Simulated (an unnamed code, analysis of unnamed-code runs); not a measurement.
# The vacancy V_Cl (F centre) in NaCl (Fm-3m) at charge 0, part 2 of 2

Aim: the structure, spin and electronic states of V_Cl (F centre) in NaCl (Fm-3m) with charge 0. The model is a cell of 64 host atoms with 1 Cl taken out.

unnamed code; plane-wave PAW DFT, LDA; relaxation and single points of a defect supercell.

So far: The starting structure; Geometry, LDA.

### 3. Single point on the relaxed structure

Level of this step: plane-wave PAW DFT, LDA; single point of a neutral defect supercell on the structure relaxed with LDA (unnamed code).

This run also reports how far each state near the gap is spread, and the spin density at the nuclei.

q0_M1.point/input.yaml

```yaml
crystal:
  checkpoint: "../q0_M1.relax_smeared.run"
  host: checkpoint
basis:
  ecutwfc: 420
  xc_grid: 2
hamiltonian:
  xc: lda
kpoints:
  mp_grid: { grid: [1, 1, 1] }
magnetization:
  spin_polarized: true
  initial_magnetization: 1
  spin_locking: { lock_magnetization: hard }
scf:
  occupations: { method: fermi_dirac, width: 0.01 }
  max_iter: 100
output:
  forces: true
  eigenvalues: true
  charged_corrections:
    epsilon: 2.57
    static_epsilon: 6.01
    defect_position: [0.25, 0.5, 0.5]
  eigenstates: { localisation: true }
  populations: true
  efg: {}
  band_densities: [{ bands: [v1, v1] }, { bands: [c1, c1] }]
  write_density: true
  write_potential: true
  volumetric_format: npy
  elf: true
checkpoint:
  write: "../q0_M1.point.run"
  compress: false
  write_wavefunctions: false
  write_every: 100000
```

Launch:

```bash
$ dft run input.yaml --threads 4 --pin off --max-ram 7536MiB --backend cpu --events-out ev --progress --plain --runs-dir out
```

Numbers of over 12 decimals in the logs are rounded to 6 here.

The log of the run:

```text
[...]
crystal.checkpoint: the structure is that of <dir>, a `relax` run, at its step 4: its result, under lda at a charge of 0 e; 63 atoms read, 0 with a starting moment; no density is read with it (checkpoint.read); crystal.structure_sha256 for this input is
[...]
Crystal: 63 atoms, lattice volume = 1304.882 Å³
Basis set: ecut = 420 eV, 25533 PW (Γ), exchange–correlation on 150×150×150 points (8 copies of the dense FFT grid, shifted against one another)
Bands: 316, of which v1, the nominal top of the filled ones, is band 253 counted from 1 (252 counted from 0)
Symmetry: 1 space group operations
[...]
k-points: 1
[...]
Starting moments: Σ|m| = 1 μB on 63 of 63 sites
[...]
SCF iter   1: F=—  HF=-79440.413670 eV  |F-HF|=—  |Δ(HF+E_count)|=         —  Δρ=3.55e-2 (↑3.39e-2 ↓3.55e-2)  dr2=6.09e1  dr2_m=3.84e-2  M=1.000 μB ∫|m|=1.008 μB  β_m=0.30  ethr=3.10e-3  ⟨swp⟩=6.0  Hψ=2624  notcnv=0  defer=22
[...]
SCF iter   9: F=-79410.017046 eV  HF=-79410.017046 eV  |F-HF|=1.33e-8  |Δ(HF+E_count)|=   9.85e-8  Δρ=6.49e-7 (↑5.00e-7 ↓6.49e-7)  dr2=1.82e-8  dr2_m=3.37e-10  M=1.000 μB ∫|m|=1.020 μB  ethr=1.98e-11  ⟨swp⟩=19.0  Hψ=5472  notcnv=0
SCF 1 converged in 9 iterations: F = -79410.017046 eV  dr2 = 1.82e-8
[...]
SCF converged after 9 iterations
Stability checked in part: among states of this total moment the steps that led to this state did not find it unstable. No probe was made; neither looks for a lower state of another moment (fixed_total_moment; see scf.lower_state_search)
Magnetization: 1.0000 μB (253.0000 up, 252.0000 down)
Absolute magnetization: 1.0225 μB (∫|ρ↑−ρ↓|, with the PAW one-centre terms)
[...]
Per-site moments (μB) at R_I (Å): [(0.000758639, 1.126862), (0.000775026, 1.125606), (0.001985, 1.125267), [... 60 left out ...]
Free energy (F): -79410.017046 eV
[...]
Internal energy: -79410.017046 eV  (E = F + TS)
E sigma→0 (E₀):  -79410.017046 eV
Fermi energy:    5.847136 (↑ 6.282317, ↓ 3.800753) eV
[...]
--- Forces (eV/Å), atoms counted from 1 ---
  atom   1  Na    -0.00038025     0.00222831     0.00132870
  atom   2  Na    -0.00078753    -0.00048731     0.00228540
  [... 9 atoms left out ...]
  atom  12  Na     0.00095507     0.00027950     0.00099967
  [... 6 atoms left out ...]
  atom  19  Na    -0.00106265    -0.00111786     0.00078462
  [... 4 atoms left out ...]
  atom  24  Cl     0.00046740     0.00031865    -0.00055933
  atom  25  Na    -0.00227513     0.00225726     0.00033292
  [... 1 atom left out ...]
  atom  27  Na     0.00013746     0.00052835    -0.00125743
  atom  28  Na    -0.00058379     0.00072138    -0.00197646
  atom  29  Cl    -0.00070177    -0.00001884    -0.00020730
  atom  30  Cl     0.00010442    -0.00013523    -0.00024407
  atom  31  Cl     0.00157912    -0.00046451     0.00024218
  [... 24 atoms left out ...]
  atom  56  Na     0.00085072     0.00116159     0.00096661
  [... 7 atoms left out ...]
  max |Σ_I F_I| component: 3.21e-7 eV/Å
--- PAW observables at the nuclei: V_zz in 10²¹ V/m², potentials from the cell's mean, atoms counted from 1 ---
  [... 22 lines on atoms farther from the defect left out ...]
  atom  12  Na V_zz =    +0.452759   η = 0.0187   by run symmetry: allowed
            electrostatic potential = -975.299833 V   contact ρ = 5836.970749 e/Å³   contact ρ_s (e/Å³): all electrons +0.446141, valence +0.437141
  [... 12 lines on atoms farther from the defect left out ...]
  atom  19  Na V_zz =    +0.450986   η = 0.0049   by run symmetry: allowed
[...]
atom  24  Cl V_zz =    +0.542135   η = 0.1588   by run symmetry: allowed
[...]
atom  25  Na V_zz =    +0.452013   η = 0.0036   by run symmetry: allowed
[...]
atom  27  Na V_zz =    +0.452720   η = 0.0019   by run symmetry: allowed
[...]
atom  28  Na V_zz =    +0.453909   η = 0.0019   by run symmetry: allowed
[...]
atom  29  Cl V_zz =    +0.541010   η = 0.1572   by run symmetry: allowed
[...]
atom  30  Cl V_zz =    +0.543625   η = 0.1511   by run symmetry: allowed
[...]
atom  31  Cl V_zz =    +0.535227   η = 0.1762   by run symmetry: allowed
[...]
atom  56  Na V_zz =    +0.457022   η = 0.0057   by run symmetry: allowed
[...]
--- Band table (eV) ---
[...]
--- Löwdin populations: 63 sites ---
  site symbol       q [e]    m [muB]
     0     Na      8.3279     0.0057
     1     Na      8.3251     0.0027
  [... 9 atoms left out ...]
    11     Na      8.3866     0.0979
  [... 6 atoms left out ...]
    18     Na      8.3867     0.0980
  [... 4 atoms left out ...]
    23     Cl      7.6373     0.0100
    24     Na      8.3870     0.0985
  [... 1 atom left out ...]
    26     Na      8.3865     0.0978
    27     Na      8.3867     0.0981
    28     Cl      7.6373     0.0100
    29     Cl      7.6373     0.0100
    30     Cl      7.6373     0.0100
  [... 24 atoms left out ...]
    55     Na      8.3866     0.0978
  [... 7 atoms left out ...]
  spilling = 0.002996 (of n_electrons = 505.000000)
--- Band densities, each state counted as filled ---
  window                                       electrons  max residual (eV)  cut levels
  bands: [v1, v1]                    1.000000 + 1.000000             2.5e-4           0
  bands: [c1, c1]                    1.000000 + 1.000000             2.8e-4           0
```

It took 36 s on 4 threads of AMD EPYC 7R43, shared host; peak memory 2.3 GiB.

From eigenstates.tsv, first k-point; energies on the run's zero. The participation number counts the atoms that a state is spread over, of 63; bands count from 0.

| spin | band | energy (eV) | occupation | participation | largest share on | share |
| --- | --- | --- | --- | --- | --- | --- |
| down | 246 | 1.179 | 1.00 | 12.5 | Cl38 | 0.19 |
| down | 247 | 1.179 | 1.00 | 12.5 | Cl38 | 0.19 |
| down | 248 | 1.179 | 1.00 | 10.4 | Cl38 | 0.19 |
| down | 249 | 1.476 | 1.00 | 33.6 | Cl63 | 0.04 |
| down | 250 | 1.477 | 1.00 | 33.6 | Cl47 | 0.04 |
| down | 251 | 1.477 | 1.00 | 33.5 | Cl7 | 0.04 |
| down | 252 | 6.114 | 0.00 | 23.5 | Na25 | 0.08 |
| down | 253 | 7.239 | 0.00 | 35.8 | Na25 | 0.06 |
| down | 254 | 8.400 | 0.00 | 27.6 | Na27 | 0.10 |
| down | 255 | 8.400 | 0.00 | 31.6 | Na12 | 0.06 |
| down | 256 | 8.400 | 0.00 | 30.2 | Na56 | 0.07 |
| up | 247 | 1.178 | 1.00 | 12.4 | Cl38 | 0.19 |
| up | 248 | 1.178 | 1.00 | 10.4 | Cl38 | 0.19 |
| up | 249 | 1.473 | 1.00 | 33.5 | Cl63 | 0.04 |
| up | 250 | 1.473 | 1.00 | 33.5 | Cl47 | 0.04 |
| up | 251 | 1.473 | 1.00 | 33.4 | Cl7 | 0.04 |
| up | 252 | 5.580 | 1.00 | 12.9 | Na25 | 0.11 |
| up | 253 | 6.984 | 0.00 | 56.1 | Na25 | 0.03 |
| up | 254 | 8.193 | 0.00 | 19.6 | Na27 | 0.13 |
| up | 255 | 8.193 | 0.00 | 22.6 | Na25 | 0.09 |
| up | 256 | 8.193 | 0.00 | 21.3 | Na12 | 0.10 |
| up | 257 | 8.553 | 0.00 | 57.2 | Cl63 | 0.02 |

Under LDA at the zone centre alone, the highest filled state is spin up, spread over 13 of 63 atoms, and the lowest empty one, 0.53 eV above it, is spin down, spread over 24 of 63 atoms.

Löwdin populations of the atoms near the centre, and their excess over far atoms of the same element, which can also hold differences between inequivalent host sites (the log counts sites from 0):

| atom | distance from the centre (Å) | electrons | excess |
| --- | --- | --- | --- |
| Na28 | 2.75 | 8.387 | 0.061 |
| Na25 | 2.75 | 8.387 | 0.061 |
| Na27 | 2.75 | 8.386 | 0.061 |
| Na19 | 2.76 | 8.387 | 0.061 |
| Na56 | 2.76 | 8.387 | 0.061 |
| Na12 | 2.76 | 8.387 | 0.061 |
| Cl30 | 3.85 | 7.637 | 0.003 |
| Cl31 | 3.85 | 7.637 | 0.003 |

The atoms' spheres hold 0.21 of the 1 μB, none over 0.02 μB.

Isotropic hyperfine couplings from the contact spin densities (Fermi contact term with core polarisation, no dipolar part), the largest:

| atom | isotope | distance from the centre (Å) | contact spin density (e/Å³) | A (MHz) |
| --- | --- | --- | --- | --- |
| Na25 | 23Na | 2.75 | 0.449 | 78.8 |
| Na28 | 23Na | 2.75 | 0.447 | 78.4 |
| Na19 | 23Na | 2.76 | 0.447 | 78.3 |
| Na12 | 23Na | 2.76 | 0.446 | 78.2 |
| Na56 | 23Na | 2.76 | 0.445 | 78.1 |
| Na27 | 23Na | 2.75 | 0.445 | 78.0 |
| Cl8 | 35Cl | 3.86 | 0.443 | 28.8 |
| Cl16 | 35Cl | 3.86 | 0.443 | 28.8 |
| Cl21 | 35Cl | 3.85 | 0.443 | 28.8 |
| Cl30 | 35Cl | 3.85 | 0.443 | 28.8 |

Spin density in the ac plane at fractional y = 0.500, through the centre, with atoms of Na and Cl within 0.45 Å of it.

Ten even steps from '0' (-0.06 × 1e-2 e/Å³) to '9' (2.98 × 1e-2 e/Å³), each cell a mean:
```
0000000000000000000000000000000
0000000000000000000000000000000
0000000000000000000000000000000
0000000000000000000000000000000
0000000000000000000000000000000
0100000110000010000000000000000
1100000120000011100000000000000
1000122222210000000000000000000
0011345555432100000000000000000
0023467777643210000000000000000
0024678998764200000000000000000
2124689999875212000000000000000
1124689999865211000000000000000
0124568888754210000000000000000
0012456666542100000000000000000
0001234444321000000000000000000
1100111111110011100000000000001
1100000220000011000000000000000
0000000000000010000000000000000
0000000000000000000000000000000
0000000000000000000000000000000
0000000000000000000000000000000
0000000000000000000000000000000
0000000000000000000000000000000
```
Columns run along a (10.9 Å), rows up along c (10.9 Å). Atoms in or near the plane, at fractional coordinates: Na at (0.00, 0.00), Na at (0.25, 0.25), Cl at (0.00, 0.25), Cl at (0.25, 0.00), Na at (0.00, 0.50), Na at (0.25, 0.75), Cl at (0.00, 0.75), Na at (0.50, 0.00), Na at (0.75, 0.25), Cl at (0.50, 0.25), Cl at (0.75, 0.00), Na at (0.50, 0.50), Na at (0.75, 0.75), Cl at (0.50, 0.75) and more.

ELF in the ac plane at fractional y = 0.500, through the centre, with atoms of Na and Cl within 0.45 Å of it. It is the smooth field of the valence electrons, not physical close to the nuclei.

Values, 13 rows by 16 columns, each cell a mean:
```
0.42 0.11 0.61 0.82 0.78 0.76 0.14 0.37 0.43 0.11 0.60 0.82 0.78 0.77 0.14 0.37
0.39 0.22 0.15 0.38 0.40 0.23 0.14 0.37 0.39 0.22 0.15 0.39 0.41 0.23 0.14 0.37
0.78 0.76 0.13 0.37 0.42 0.11 0.60 0.82 0.78 0.75 0.13 0.36 0.42 0.11 0.59 0.82
0.68 0.81 0.17 0.46 0.50 0.16 0.66 0.77 0.69 0.80 0.16 0.47 0.49 0.15 0.66 0.78
0.62 0.45 0.13 0.12 0.14 0.10 0.34 0.60 0.62 0.39 0.09 0.20 0.23 0.10 0.26 0.59
0.30 0.07 0.44 0.87 0.89 0.64 0.08 0.24 0.31 0.07 0.50 0.82 0.83 0.68 0.10 0.24
0.49 0.20 0.53 0.98 0.99 0.78 0.10 0.52 0.48 0.20 0.66 0.75 0.63 0.82 0.18 0.50
0.21 0.08 0.36 0.71 0.72 0.51 0.09 0.17 0.22 0.06 0.39 0.76 0.78 0.56 0.08 0.17
0.78 0.60 0.12 0.14 0.20 0.07 0.45 0.76 0.78 0.55 0.08 0.16 0.21 0.05 0.38 0.75
0.63 0.82 0.18 0.49 0.49 0.19 0.68 0.74 0.63 0.81 0.18 0.50 0.49 0.18 0.67 0.75
0.82 0.69 0.10 0.26 0.32 0.07 0.51 0.82 0.82 0.67 0.11 0.25 0.32 0.07 0.51 0.82
0.24 0.11 0.25 0.57 0.60 0.38 0.09 0.22 0.24 0.11 0.25 0.57 0.60 0.38 0.09 0.21
0.48 0.15 0.66 0.78 0.69 0.80 0.16 0.46 0.48 0.16 0.65 0.78 0.69 0.80 0.16 0.46
```
Columns run along a (10.9 Å), rows up along c (10.9 Å). Atoms in or near the plane, at fractional coordinates: Na at (0.00, 0.00), Na at (0.25, 0.25), Cl at (0.00, 0.25), Cl at (0.25, 0.00), Na at (0.00, 0.50), Na at (0.25, 0.75), Cl at (0.00, 0.75), Na at (0.50, 0.00), Na at (0.75, 0.25), Cl at (0.50, 0.25), Cl at (0.75, 0.00), Na at (0.50, 0.50), Na at (0.75, 0.75), Cl at (0.50, 0.75) and more.

Valence density in the ac plane at fractional y = 0.500, through the centre, with atoms of Na and Cl within 0.45 Å of it. It is the smooth field of the valence electrons, not physical close to the nuclei.

Ten steps, logarithmic in the rise over the least value, from '_' (0 e/Å³) to '@' (16 e/Å³), each cell a mean:
```
@@**::__..--++++==++--..__::**%%%%==....::==++==++==::....==%%
--::______::--====--::..____::----..____..::======--..____..::
..__________....::..__________....________....::....__________
--::..________....________..::--::::..________..________..::::
++==--..____--****--..__..--==++====::..__..++**++::__..::--==
--++==::....**@@@@**::..::==++--==++--....--%%@@%%==....--====
==++==::__..++%%%%++..__::==++==++==--..__::##@@##--__..--==++
==--::..____..::::..____..::--====--..______::--::______..--==
::....____________________....::....__________..__________....
..____________________________....________..::--::..________..
**==..______________________==****::____::--==++==--::____::++
@@##--____________________::##@@@@**....::==++--====::....++@@
@@**::____________________..**%%%%++....::==++==++==::....==%%
--::________________________::----..____..::======--..____..--
..____________________________....________..........________..
--::..____________________..::--::::..________..________..::::
++==--..____--++++--____..--==++++==::..__..==**++..__..::==++
--++==::....**@@@@**::..::==++--==++--....--%%@@%%==....--====
==++==::__..++%%@@**..__::==++==++==--..__::##@@##--__..--==++
==--::..____..--==..____..::--====--..______::==::..____..--==
::....________....__________........__________..__________....
..________..::----::..________....________..::--::..________..
**==..__..::==++++==::..__..==**++::____::--==++==--::____::++
@@##--__..--++==--++--::__::##@@@@++....::==++--====::....++@@
```
Columns run along a (10.9 Å), rows up along c (10.9 Å). Atoms in or near the plane, at fractional coordinates: Na at (0.00, 0.00), Na at (0.25, 0.25), Cl at (0.00, 0.25), Cl at (0.25, 0.00), Na at (0.00, 0.50), Na at (0.25, 0.75), Cl at (0.00, 0.75), Na at (0.50, 0.00), Na at (0.75, 0.25), Cl at (0.50, 0.25), Cl at (0.75, 0.00), Na at (0.50, 0.50), Na at (0.75, 0.75), Cl at (0.50, 0.75) and more.

From the caveats of place-levels on the LDA run of this state at the zone centre alone, each cut to its opening words:

- charge 0 (1 μB): its only k-point is the zone centre, where a defect's energies can be off by tenths of an eV or more

### 4. Results

```json
{
  "charge": "0",
  "total moment": "1.00 μB, locked in the input",
  "energy gained in the first finished relaxation of this state as set up": "0.20 eV, from the randomly displaced start",
  "largest displacement from the ideal sites": "0.02 Å",
  "atoms nearest to the centre": "Na 2.75, Na 2.75, Na 2.75, Na 2.76, Na 2.76, Na 2.76 Å",
  "highest filled state at the first k-point": "spin up, spread over 13 of 63 atoms",
  "lowest empty state at the first k-point": "0.53 eV above it, spin down, spread over 24 of 63 atoms",
  "largest contact hyperfine coupling": "79 MHz (23Na, Na25)"
}
```

What this shows: At charge 0 the cell relaxes by 0.20 eV from its start (a figure that depends in part on that start) in its first finished relaxation; after the last one (LDA) atoms stand up to 0.02 Å from the ideal sites; at the first k-point the highest filled state is spread over 13 of 63 atoms and the lowest empty one lies 0.53 eV above it. place-levels (LDA) holds charge 0 at 1 μB. The energy fell by 0.195 eV from the randomly displaced start; against the sites as typed, Na27 ends farthest off, by 0.02 Å, once the mean shift is taken out. Keep in mind: sampling at the zone centre alone can move energies of charged and open-shell states by tenths of an eV or more in cells of this size; LDA makes the gap too small and tends to spread out bound carriers.

[Logs are printed without paths, hosts, clocks, repeated set-up lines and the standing remarks that a program may print on its own settings, such as how far it seeks lower states.]

[Hosts, paths, dates, database ids (printed as entryN), source tags and the programs' standing remarks are cut or masked in the printed files.]

[A defect's name tells the site on which it was built; relaxed atoms can leave that site.]

[For some hosts the program warned that the k-mesh of the response run may be too coarse for force constants and the static dielectric constant; such warnings are not shown here.]
